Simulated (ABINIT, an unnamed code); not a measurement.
# CsH (Fm-3m): the LO frequency by hand

Wanted: the LO mode of CsH (Fm-3m) from the TO mode and the field response.

Main program and level: ABINIT 10.8.3; DFT LDA, scalar-relativistic, plane waves, PseudoDojo norm-conserving pseudopotentials.

The database entry behind the starting cell differs from later determinations by our own check (0.1 to 0.3 % short, probably kX units), so it need not match the best structure at ambient conditions.

## 1. The relaxed structure

It takes space group Fm-3m (No. 225, cubic). The conventional cell has a = 6.094 Å, b = 6.094 Å, c = 6.094 Å, α = 90.00°, β = 90.00°, γ = 90.00°. Cs has 6 H at 3.05 Å nearest. Nearest to H lie 6 Cs at 3.05 Å. Farther neighbours are not listed.

This is the cell after its relaxation at this level of theory, not the database cell from which that began.

## 2. What the response run gave

A linear-response run on the relaxed cell, with the response to an electric field; only its zone-centre results are used. Cutoff 39 Ha, k mesh 4×4×4 with shifts.

Numbers of over 12 decimals in the logs are rounded to 6 here.

The log of the run:

```text
[banners, grids, parts of the stress and lines that vanish by symmetry left out]
- input  file    -> dfpt_gamma.abi
- output file    -> dfpt_gamma.abo
- root for input  files -> dfpt_gammai
[...]
DATASET    1 : space group Fm -3 m (#225); Bravais cF (face-center cubic)
[...]
nfft =      110592          nkpt =         128
[...]
DATASET    2 : space group Fm -3 m (#225); Bravais cF (face-center cubic)
[...]
nfft =      110592          nkpt =         128
[...]
== DATASET  1 ==================================================================
[...]
cutoff_energies: {ecut:  39.0, pawecutdg:  -1.0, }
[...]
-  1.00000   1.00000  180309                  znucl, zion, pspdat
[...]
Perturbation : derivative vs k along direction   1
[...]
-ETOT  1  -10.129818541762     -1.013E+01 6.956E-01 0.000E+00
 ETOT  2  -10.135548364097     -5.730E-03 9.287E-03 0.000E+00
 ETOT  3  -10.135708305026     -1.599E-04 2.261E-04 0.000E+00
 ETOT  4  -10.135715727965     -7.423E-06 1.737E-05 0.000E+00
 ETOT  5  -10.135716160497     -4.325E-07 4.002E-07 0.000E+00
[...]
At SCF step   18   max residual=  9.97E-21 < tolwfr=  1.00E-20 =>converged.
[...]
Perturbation : derivative vs k along direction   2
[...]
-ETOT  1  -10.129818541625     -1.013E+01 6.956E-01 0.000E+00
[...]
At SCF step   18   max residual=  9.97E-21 < tolwfr=  1.00E-20 =>converged.
[...]
Perturbation : derivative vs k along direction   3
[...]
-ETOT  1  -10.129818541487     -1.013E+01 6.956E-01 0.000E+00
[...]
At SCF step   18   max residual=  9.97E-21 < tolwfr=  1.00E-20 =>converged.
[...]
1        1       1.9282484080   -0.0000000000
     1        2      -0.9641242040   -0.0000000000
     1        3      -0.9641242040    0.0000000000
     2        1      -0.9641242040   -0.0000000000
     2        2       1.9282484080   -0.0000000000
     2        3       0.9641242040   -0.0000000000
     3        1      -0.9641242040    0.0000000000
     3        2       0.9641242040   -0.0000000000
     3        3       1.9282484080   -0.0000000000
[...]
== DATASET  2 ==================================================================
[...]
cutoff_energies: {ecut:  39.0, pawecutdg:  -1.0, }
[...]
Perturbation : displacement of atom   1   along direction   1
[...]
-ETOT  1  0.803763     -6.194E+02 3.474E+00 5.955E+01
[...]
At SCF step   10       vres2   =  1.17E-12 < tolvrs=  1.00E-10 =>converged.
[...]
At SCF step   10       vres2   =  1.09E-11 < tolvrs=  1.00E-10 =>converged.
[...]
-ETOT  1  0.574238     -8.464E+00 2.617E+00 3.325E+03
[...]
ETOT  9  6.16542610689844E-02 -7.067E-11 6.682E-12 1.126E-08
 ETOT 10  6.16542610626250E-02 -6.359E-12 5.582E-13 1.162E-11
 At SCF step   10       vres2   =  1.16E-11 < tolvrs=  1.00E-10 =>converged.
[...]
Dielectric tensor, in cartesian coordinates,
[...]
1    4   1    4         3.4916430216        -0.0000000000
   1    4   2    4         0.0000000000        -0.0000000000
   1    4   3    4         0.0000000000        -0.0000000000
   2    4   1    4         0.0000000000        -0.0000000000
   2    4   2    4         3.4916430216        -0.0000000000
   2    4   3    4        -0.0000000000        -0.0000000000
   3    4   1    4         0.0000000000        -0.0000000000
   3    4   2    4        -0.0000000000        -0.0000000000
   3    4   3    4         3.4916430216        -0.0000000000
  Effective charges, in cartesian coordinates,
[...]
1    1   1    4         1.1483428688         0.0000000000
   2    1   1    4        -0.0000000000         0.0000000000
   3    1   1    4         0.0000000000         0.0000000000
   1    2   1    4        -1.1272736304         0.0000000000
   2    2   1    4         0.0000000000         0.0000000000
[...]
Effective charges, in cartesian coordinates,
[...]
Rigid-atom elastic tensor , in cartesian coordinates,
[...]
Rigid-atom proper piezoelectric tensor, in cartesian coordinates,
[...]
2    4   2    6         0.0000000000         0.0000000000
   2    4   3    6         0.0000000000         0.0000000000
   3    4   1    5         0.0000000000         0.0000000000
   3    4   2    5         0.0000000000         0.0000000000
   3    4   3    5         0.0000000000         0.0000000000
   3    4   1    6         0.0000000000         0.0000000000
   3    4   2    6         0.0000000000         0.0000000000
   3    4   3    6         0.0000000000         0.0000000000
  Phonon wavevector (reduced coordinates) :  0.00000  0.00000  0.00000
 Phonon energies in Hartree :
[...]
Phonon frequencies in cm-1    :
- -8.649133E-02 -8.649082E-02 -8.648929E-02  4.541365E+02  4.541365E+02
-  4.541365E+02
  Phonon at Gamma, with non-analyticity in the
[...]
Phonon energies in Hartree :
[...]
Phonon frequencies in cm-1    :
- -8.649133E-02 -8.649082E-02  5.641371E-01  4.541365E+02  4.541365E+02
-  7.229699E+02
  Phonon at Gamma, with non-analyticity in the
[...]
Phonon energies in Hartree :
[...]
Phonon frequencies in cm-1    :
- -8.649133E-02 -8.648929E-02  5.641369E-01  4.541365E+02  4.541365E+02
-  7.229699E+02
  Phonon at Gamma, with non-analyticity in the
[...]
Phonon energies in Hartree :
[...]
Phonon frequencies in cm-1    :
- -8.649082E-02 -8.648929E-02  5.641368E-01  4.541365E+02  4.541365E+02
-  7.229699E+02
[...]
fcart2     0.0000000000E+00  0.0000000000E+00  0.0000000000E+00
           strten2     0.0000000000E+00  0.0000000000E+00  0.0000000000E+00
================================================================================
```

```csv
quantity,value
cell volume Ω (Å³),56.588
mass of Cs (u),132.905
mass of H (u),1.008
"Born charge of Cs, raw (e)",1.148
"Born charge of H, raw (e)",-1.127
ε∞,3.492
ω(TO) after the sum rule (cm⁻¹),454.1
```

## 3. The calculation

The charges must sum to zero over the cell; taking off their mean, 0.011 e, leaves Z* = 1.138 e on Cs. In the polar mode Cs moves against H, so the reduced mass is μ = 132.91 × 1.01 / 133.91 = 1.000 u.

A longitudinal wave builds up a field that adds to the restoring force: ω(LO)² = ω(TO)² + 4π Z*² / (μ Ω ε∞), in Hartree atomic units. With μ = 1824 electron masses and Ω = 381.87 bohr³ the second term is 6.6905e-06 Ha², or 322277 cm⁻² (1 Ha = 219474.6 cm⁻¹).

So ω(LO) = √(206243 + 322277) = 727.0 cm⁻¹, and by the Lyddane-Sachs-Teller relation ε₀ = ε∞ (ω(LO)/ω(TO))² = 8.95.

## 4. Check against the program

The analysis program adds the same non-analytic term to the full matrix.

The log of the run:

```text
[banners, grids, parts of the stress and lines that vanish by symmetry left out]
-outvars_anaddb: echo values of input variables ----------------------

 Flags :
[...]
Dielectric Tensor and Effective Charges
[...]
Effective charge tensors after
[...]
Phonon wavevector (reduced coordinates) :  0.00000  0.00000  0.00000
 Phonon energies in Hartree :
[...]
Phonon energies in meV     :
-  0.000000E+00  0.000000E+00  0.000000E+00  5.630570E+01  5.630570E+01
-  5.630570E+01
 Phonon frequencies in cm-1    :
-  0.000000E+00  0.000000E+00  0.000000E+00  4.541361E+02  4.541361E+02
-  4.541361E+02
 Phonon frequencies in Thz     :
-  0.000000E+00  0.000000E+00  0.000000E+00  1.361466E+01  1.361466E+01
-  1.361466E+01
 Phonon energies in Kelvin  :
-  0.000000E+00  0.000000E+00  0.000000E+00  6.534005E+02  6.534005E+02
-  6.534005E+02
[...]
-  1  0.00000000E+00  0.00000000E+00 -2.02398818E-03
-     0.00000000E+00  0.00000000E+00  0.00000000E+00
-  2  0.00000000E+00  0.00000000E+00 -2.02399268E-03
-     0.00000000E+00  0.00000000E+00  0.00000000E+00
[...]
-  1  0.00000000E+00 -2.02398818E-03  0.00000000E+00
-     0.00000000E+00  0.00000000E+00  0.00000000E+00
-  2  0.00000000E+00 -2.02399268E-03  0.00000000E+00
-     0.00000000E+00  0.00000000E+00  0.00000000E+00
[...]
-  1  2.02398818E-03  0.00000000E+00  0.00000000E+00
-     0.00000000E+00  0.00000000E+00  0.00000000E+00
-  2  2.02399268E-03  0.00000000E+00  0.00000000E+00
-     0.00000000E+00  0.00000000E+00  0.00000000E+00
[...]
-  1  0.00000000E+00  0.00000000E+00 -1.76260451E-04
-     0.00000000E+00  0.00000000E+00  0.00000000E+00
-  2 -3.35533242E-06  9.12870503E-06  2.32413824E-02
-     0.00000000E+00  0.00000000E+00  0.00000000E+00
[...]
-  1  0.00000000E+00 -1.76260439E-04  0.00000000E+00
-     0.00000000E+00  0.00000000E+00  0.00000000E+00
-  2 -9.19528845E-06  2.32413808E-02 -9.13003192E-06
-     0.00000000E+00  0.00000000E+00  0.00000000E+00
[...]
-  1  1.76260451E-04  0.00000000E+00  0.00000000E+00
-     0.00000000E+00  0.00000000E+00  0.00000000E+00
-  2 -2.32413824E-02 -9.19660574E-06 -3.35172019E-06
-     0.00000000E+00  0.00000000E+00  0.00000000E+00
[...]
-     1         -0.000000    -0.000000     0.000002     0.000002
-     2         -0.000000     0.000002     0.000000     0.000002
-     3         -0.000002    -0.000000     0.000000     0.000002
-     4          0.000166    -0.000450    -1.146404     1.146404
-     5          0.000454    -1.146404     0.000450     1.146404
-     6          1.146404     0.000454     0.000165     1.146404
[...]
-   1     Real    0.0000E+00  0.0000E+00  0.0000E+00  0.0000E+00  0.0000E+00  0.0000E+00  0.0000E+00
[...]
-  2.179506E+01
 Phonon energies in Kelvin  :
-  0.000000E+00  0.000000E+00  0.000000E+00  6.534005E+02  6.534005E+02
-  1.045998E+03
[...]
-  1  0.00000000E+00  0.00000000E+00 -2.02398818E-03
-     0.00000000E+00  0.00000000E+00  0.00000000E+00
-  2  0.00000000E+00  0.00000000E+00 -2.02399268E-03
-     0.00000000E+00  0.00000000E+00  0.00000000E+00
[...]
Phonon at Gamma, with non-analyticity in the
[...]
Phonon energies in Hartree :
[...]
Phonon energies in meV     :
-  0.000000E+00  0.000000E+00  0.000000E+00  5.630570E+01  5.630570E+01
-  9.013711E+01
 Phonon frequencies in cm-1    :
-  0.000000E+00  0.000000E+00  0.000000E+00  4.541361E+02  4.541361E+02
-  7.270048E+02
 Phonon frequencies in Thz     :
-  0.000000E+00  0.000000E+00  0.000000E+00  1.361466E+01  1.361466E+01
-  2.179506E+01
 Phonon energies in Kelvin  :
-  0.000000E+00  0.000000E+00  0.000000E+00  6.534005E+02  6.534005E+02
-  1.045998E+03
[...]
Phonon at Gamma, with non-analyticity in the
[...]
Phonon energies in Hartree :
[...]
Phonon energies in meV     :
-  0.000000E+00  0.000000E+00  0.000000E+00  5.630570E+01  5.630570E+01
-  9.013711E+01
 Phonon frequencies in cm-1    :
-  0.000000E+00  0.000000E+00  0.000000E+00  4.541361E+02  4.541361E+02
-  7.270048E+02
 Phonon frequencies in Thz     :
-  0.000000E+00  0.000000E+00  0.000000E+00  1.361466E+01  1.361466E+01
-  2.179506E+01
 Phonon energies in Kelvin  :
-  0.000000E+00  0.000000E+00  0.000000E+00  6.534005E+02  6.534005E+02
-  1.045998E+03
[...]
-  1  1.20334407E-05 -2.02364566E-03 -3.52366974E-05
-     0.00000000E+00  0.00000000E+00  0.00000000E+00
-  2  1.20343914E-05 -2.02364923E-03 -3.52358516E-05
-     0.00000000E+00  0.00000000E+00  0.00000000E+00
[...]
-  1  2.02393369E-03  1.18799367E-05  8.91491082E-06
-     0.00000000E+00  0.00000000E+00  0.00000000E+00
-  2  2.02393726E-03  1.18790401E-05  8.91400759E-06
-     0.00000000E+00  0.00000000E+00  0.00000000E+00
[...]
-  1  3.00426359E-05  1.06867796E-04 -1.36910431E-04
-     0.00000000E+00  0.00000000E+00  0.00000000E+00
-  2 -3.96136732E-03 -1.40913931E-02  1.80527604E-02
-     0.00000000E+00  0.00000000E+00  0.00000000E+00
[...]
-  1  1.40745425E-04 -9.63903984E-05 -4.43550266E-05
-     0.00000000E+00  0.00000000E+00  0.00000000E+00
-  2 -1.85584357E-02  1.27098626E-02  5.84857312E-03
-     0.00000000E+00  0.00000000E+00  0.00000000E+00
[...]
Direction                     Dielectric constant
[...]
Elastic Tensor (clamped ion) (unit:10^2GP):
[...]
Elastic Tensor (relaxed ion) (unit:10^2GP):
[...]
0.0000000  -0.0000000   0.0000000   0.0000000  21.0521814   0.0000000
   0.0000000   0.0000000  -0.0000000  -0.0000000  -0.0000000  21.0521826
-
```

```csv
quantity,by hand,program
ω(LO) (cm⁻¹),727.0,727.0
ε₀,8.95,8.95
```

## 5. What came out

```
TO mode                    : 454.1 cm⁻¹
LO mode                    : 727 cm⁻¹
static dielectric constant : 8.948
```

The LO mode of CsH (Fm-3m) lies at 727 cm⁻¹, 273 cm⁻¹ above the TO mode; the formula meets the program within 0.1 cm⁻¹, as it must for a cubic crystal with one polar mode. ω(LO)² − ω(TO)² goes with Z*²/ε∞: an error of 5 % in ε∞ would move the LO mode by 10.6 cm⁻¹, and semilocal functionals tend to overestimate ε∞. The raw charges miss their sum by 0.021 e, a sign that the k mesh is short for the field response, so ε∞ may be some per cent too high. These are harmonic values at zero temperature, at the volume of this functional, for the structure held cubic; stability elsewhere in the zone is no part of this calculation.

Measured cost of this study's runs, whether or not they are used above (ABINIT, LDA, CsH, 2 atoms, k-mesh 4×4×4, cutoff 39 Ha), on shared hosts:

| run | hardware | wall time |
| --- | --- | --- |
| single point | 2 MPI ranks of Arm Neoverse N1 | 12 s |
| zone-centre linear response | 2 MPI ranks of Arm Neoverse N1 | 11 min |
| zone-centre analysis | 1 thread of Arm Neoverse N1 | 0.57 s |

Each time is that of one step. Some steps read the files of earlier runs, which need not all be listed here.

[Host names and launcher messages were left out of these logs when they were recorded.]

[Logs are printed without paths, hosts, clocks, repeated set-up lines and the standing remarks that a program may print on its own settings, such as how far it seeks lower states.]

[Hosts, paths, dates, database ids (printed as entryN), source tags and the programs' standing remarks are cut or masked in the printed files.]
